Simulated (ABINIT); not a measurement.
# SnS2 (Berndtite-2T): G0W0 in ABINIT against the wavefunction cutoff in GW, part 2 of 2

Aim: move the wavefunction cutoff in GW of a G0W0 run on SnS2 (Berndtite-2T) over a wide range.

ABINIT 10.8.3; PBE and many-body steps on it, plane waves. Known limits of the many-body steps: not at the basis limit; exchange with frozen shells missing; no spin-orbit coupling; coarse k mesh.

So far. Step 2 (Screening, 3×3×2 mesh, 122 bands, screening to 163.3 eV): Local fields lower ε∞ by 14 %. On a Γ-centred mesh this coarse the value itself is usually too large, while a short band sum pulls it down. Step 5 (16 Ha): The gap on the mesh goes from 1.89 eV to 2.61 eV, a correction of +0.72 eV.

The database entry behind the starting cell differs from later determinations by our own check (c about 0.5 % short), so it need not match the best structure at ambient conditions.

## 6. Screening, 3×3×2 mesh, 122 bands, screening to 163.3 eV

This step: RPA screening on PBE, plane waves, norm-conserving pseudopotentials.

Contents of run.abi:

```
acell 3*1.0 Angstrom
rprim 
  3.639000000016 -0.000000000004 0.000000000000
  -1.819500000005 3.151466444388 0.000000000000
  0.000000000000 0.000000000000 5.868000000000
ntypat 2
znucl 50 16
natom 3
typat 1 2 2
xred 
  0.000000000000 0.000000000000 0.000000000000
  0.333333333333 0.666666666667 0.250000000000
  0.666666666667 0.333333333333 0.750000000000
pp_dirpath "pseudos"
pseudos "Sn.upf, S.upf"
ecut 32
ngkpt 3 3 2
nshiftk 1
shiftk 0 0 0
kptopt 1
chksymbreak 0
istwfk *1
occopt 1
irdwfk 1
optdriver 3
nband 122
ecuteps 6
inclvkb 2
awtr 1
symchi 1
ecutwfn 24
indata_prefix "in"
outdata_prefix "out"
tmpdata_prefix "tmp"
```

On the command line:

```console
> OMP_NUM_THREADS=1 mpirun -n 8 abinit run.abi > log
```

Output:

```text
.Version 10.8.3 of ABINIT. v10.8.2 released Aug 2026.

 Symmetries : space group P-3 m 1 (#164); Bravais hP (primitive hexag.)
[... echo of the input left out ...]
== DATASET  1 ==================================================================
-   mpi_nproc: 8, omp_nthreads: 1 (-1 if OMP is not activated)

--- !DatasetInfo
iteration_state: {dtset: 1, }
dimensions: {natom: 3, nkpt: 6, mband: 122, nsppol: 1, nspinor: 1, nspden: 1, mpw: 2563, }
cutoff_energies: {ecut:  24.0, pawecutdg:  -1.0, }
[...]
--------------------------------------------------------------------------------
[... chi0 elements left out ...]
 For q-point:  0.000010 0.000020 0.000030
  dielectric constant =  10.9895
  dielectric constant without local fields =  12.8034

  Average fulfillment of the sum rule on Im[epsilon] for q-point    1 :     80.15  [%]
[... wings left out ...]
  q-point number  2        q = ( 0.333333, 0.000000, 0.000000) [r.l.u.]
--------------------------------------------------------------------------------
[... chi0 elements left out ...]
  Average fulfillment of the sum rule on Im[epsilon] for q-point    2 :     87.53  [%]

 [... 4 further q-points ...]
```

Run time: 7.7 s. Hardware: 8 MPI ranks of Intel Xeon Platinum 8488C (Sapphire Rapids), shared host; peak memory 0.99 GiB; 60 s of CPU time.

This step gave:

```yaml
eps_infinity_with_local_fields_on_this_mesh_along_the_program_s_q_direction: 10.99
the_same_without_local_fields: 12.80
plasma_frequency: 23.08 eV
plane_waves_in_the_screening_matrix: 313
```

## 7. 24 Ha

This step: G0W0 on PBE, plane waves, norm-conserving pseudopotentials.

Changes to run.abi since step 6:

```diff
@@ -24,8 +24,17 @@
 irdwfk 1
-optdriver 3
+optdriver 4
 nband 122
+gwcalctyp 0
+ecutsigx 24
+symsigma 1
+nkptgw 2
+kptgw 
+  0.0000000000 0.0000000000 0.0000000000
+  0.3333333333 0.0000000000 0.5000000000
+bdgw 
+  11 15
+  12 15
 ecuteps 6
-inclvkb 2
-awtr 1
-symchi 1
+irdscr 1
+ppmodel 1
 ecutwfn 24
```

Output:

```text
.Version 10.8.3 of ABINIT. v10.8.2 released Aug 2026.

 Symmetries : space group P-3 m 1 (#164); Bravais hP (primitive hexag.)
[... echo of the input left out ...]
== DATASET  1 ==================================================================
-   mpi_nproc: 8, omp_nthreads: 1 (-1 if OMP is not activated)

--- !DatasetInfo
iteration_state: {dtset: 1, }
dimensions: {natom: 3, nkpt: 6, mband: 122, nsppol: 1, nspinor: 1, nspden: 1, mpw: 2563, }
cutoff_energies: {ecut:  24.0, pawecutdg:  -1.0, }
[...]
Band     E0 <VxcDFT>   SigX SigC(E0)      Z dSigC/dE  Sig(E)    E-E0       E
[...]
14   5.663 -12.433  -8.730  -3.319   0.792  -0.263 -12.129   0.304   5.967
       15   8.753 -10.737  -6.262  -4.159   0.800  -0.249 -10.484   0.253   9.006

== END DATASET(S) ==============================================================
================================================================================

 -outvars: echo values of variables after computation  --------
           etotal      0.0000000000E+00
            nband         122
             nkpt           6
          spgroup         164
 [... the other variables as echoed above ...]

 Calculation completed.
```

It took 7.6 s on 8 MPI ranks; peak memory 1.1 GiB.

This step gave:

* G0W0 gap on the points computed: 2.635 eV
* starting gap on the mesh: 1.890 eV
* k of the valence top: 0, 0, 0
* k of the conduction bottom: 0.3333, 0, 0.5
* least direct G0W0 gap on the computed points: 2.706 eV

Against the run before, the gap moves by +0.022 eV.

## 8. Screening, 3×3×2 mesh, 122 bands, screening to 163.3 eV

This step: RPA screening on PBE, plane waves, norm-conserving pseudopotentials.

Changes to run.abi since step 7:

```diff
@@ -24,18 +24,8 @@
 irdwfk 1
-optdriver 4
+optdriver 3
 nband 122
-gwcalctyp 0
-ecutsigx 24
-symsigma 1
-nkptgw 2
-kptgw 
-  0.0000000000 0.0000000000 0.0000000000
-  0.3333333333 0.0000000000 0.5000000000
-bdgw 
-  11 15
-  12 15
 ecuteps 6
-irdscr 1
-ppmodel 1
-ecutwfn 24
+inclvkb 2
+awtr 1
+symchi 1
 indata_prefix "in"
```

Output:

```text
.Version 10.8.3 of ABINIT. v10.8.2 released Aug 2026.

 Symmetries : space group P-3 m 1 (#164); Bravais hP (primitive hexag.)
[... echo of the input left out ...]
== DATASET  1 ==================================================================
-   mpi_nproc: 8, omp_nthreads: 1 (-1 if OMP is not activated)

--- !DatasetInfo
iteration_state: {dtset: 1, }
dimensions: {natom: 3, nkpt: 6, mband: 122, nsppol: 1, nspinor: 1, nspden: 1, mpw: 3959, }
cutoff_energies: {ecut:  32.0, pawecutdg:  -1.0, }
[...]
--------------------------------------------------------------------------------
[... chi0 elements left out ...]
 For q-point:  0.000010 0.000020 0.000030
  dielectric constant =  10.9883
  dielectric constant without local fields =  12.8020

  Average fulfillment of the sum rule on Im[epsilon] for q-point    1 :     80.17  [%]
[... wings left out ...]
  q-point number  2        q = ( 0.333333, 0.000000, 0.000000) [r.l.u.]
--------------------------------------------------------------------------------
[... chi0 elements left out ...]
  Average fulfillment of the sum rule on Im[epsilon] for q-point    2 :     87.55  [%]

 [... 4 further q-points ...]
```

It took 19 s on 8 MPI ranks; peak memory 1.3 GiB.

This step gave:

```
ε∞ with local fields, on this mesh, along the program's q direction : 10.99
the same without local fields                                       : 12.80
plasma frequency                                                    : 23.08 eV
plane waves in the screening matrix                                 : 313
```

## 9. 32 Ha

This step: G0W0 on PBE, plane waves, norm-conserving pseudopotentials.

Changes to run.abi since step 8:

```diff
@@ -24,8 +24,17 @@
 irdwfk 1
-optdriver 3
+optdriver 4
 nband 122
+gwcalctyp 0
+ecutsigx 32
+symsigma 1
+nkptgw 2
+kptgw 
+  0.0000000000 0.0000000000 0.0000000000
+  0.3333333333 0.0000000000 0.5000000000
+bdgw 
+  11 15
+  12 15
 ecuteps 6
-inclvkb 2
-awtr 1
-symchi 1
+irdscr 1
+ppmodel 1
 indata_prefix "in"
```

Output:

```text
.Version 10.8.3 of ABINIT. v10.8.2 released Aug 2026.

 Symmetries : space group P-3 m 1 (#164); Bravais hP (primitive hexag.)
[... echo of the input left out ...]
== DATASET  1 ==================================================================
-   mpi_nproc: 8, omp_nthreads: 1 (-1 if OMP is not activated)

--- !DatasetInfo
iteration_state: {dtset: 1, }
dimensions: {natom: 3, nkpt: 6, mband: 122, nsppol: 1, nspinor: 1, nspden: 1, mpw: 3959, }
cutoff_energies: {ecut:  32.0, pawecutdg:  -1.0, }
[...]
Band     E0 <VxcDFT>   SigX SigC(E0)      Z dSigC/dE  Sig(E)    E-E0       E
[...]
14   5.663 -12.432  -8.731  -3.318   0.792  -0.263 -12.129   0.303   5.965
       15   8.753 -10.737  -6.262  -4.159   0.801  -0.249 -10.484   0.253   9.005

== END DATASET(S) ==============================================================
================================================================================

 -outvars: echo values of variables after computation  --------
           etotal      0.0000000000E+00
            nband         122
             nkpt           6
          spgroup         164
 [... the other variables as echoed above ...]

 Calculation completed.
```

Run time: 12 s. Hardware: 8 MPI ranks; peak memory 1.3 GiB.

This step gave:

```
G0W0 gap on the points computed              : 2.633 eV
starting gap on the mesh                     : 1.890 eV
k of the valence top                         : 0, 0, 0
k of the conduction bottom                   : 0.3333, 0, 0.5
least direct G0W0 gap on the computed points : 2.705 eV
```

Against the run before, the gap moves by −0.002 eV.

## 10. The runs together

Times are wall times on 8 MPI ranks of Intel Xeon Platinum 8488C (Sapphire Rapids), shared host, good to a factor of about two. A run's time includes the screening step that it read.

```
   run   mesh  bands  screening cutoff (eV)  DFT gap (eV)  gap on the mesh (eV)  direct (eV)  ε∞ used  time
9.6 Ha  3×3×2    122                  163.3         1.890                 2.643        2.714    10.99  12 s
 16 Ha  3×3×2    122                  163.3         1.890                 2.613        2.680    11.00  13 s
 24 Ha  3×3×2    122                  163.3         1.890                 2.635        2.706    10.99  15 s
 32 Ha  3×3×2    122                  163.3         1.890                 2.633        2.705    10.99  30 s
```

## 11. What came out

```yaml
9p6_ha: 2.643 eV
16_ha: 2.613 eV
24_ha: 2.635 eV
32_ha: 2.633 eV
known_limits: not at the basis limit; exchange with frozen shells missing; no spin-orbit coupling; coarse k mesh
```

The setting moved: wavefunction cutoff in GW. From 9.6 Ha to 32 Ha the gap moves by −0.01 eV, for 2.5 times the time, not steadily: it passes through 2.61 eV. It holds to 0.03 eV from 9.6 Ha on. Bands and screening cutoff are coupled, so a series along one setting does not show full convergence. The exchange cutoff follows the wavefunction cutoff here. Bands and cutoff are finite, so the gap is not at the basis limit. The miss can reach some tenths of an eV and take either sign; the mesh is an error of its own. In the G0W0 runs levels were corrected at 2 k points alone, so a gap called «on the mesh» is the least over those, and an edge elsewhere would be missed. The 3×3×2 mesh is coarse for this cell, which bears on the long-range parts of exchange and screening. The norm-conserving file of at least one element keeps a d shell over frozen s and p shells of the same row. Exchange with those shells is missing from the self-energy, an error of 0.3 to 0.9 eV in cases checked, whose sign depends on which edge lies on those atoms. The many-body steps are scalar-relativistic: spin-orbit coupling is not in them.

[Paths, hosts, dates, memory and timing lines, banners, echoed tables and standing remarks are left out of the program output.]

[Logs are printed without paths, hosts, clocks, repeated set-up lines and the standing remarks that a program may print on its own settings, such as how far it seeks lower states.]

[Runs of the session that timed out or met a known fault of the program may be left out.]

[Hosts, paths, dates, database ids (printed as entryN), source tags and the programs' standing remarks are cut or masked in the printed files.]

[G0W0 gaps are taken among the corrected bands and points alone; a level outside them can change the order at an edge.]

[Where the unnamed code stands beside ABINIT at settings called matched, ABINIT's density can come from a denser mesh and the files from another edition; pairs whose starting gaps differed by over 0.03 eV were left out, so agreement reads better than it is.]
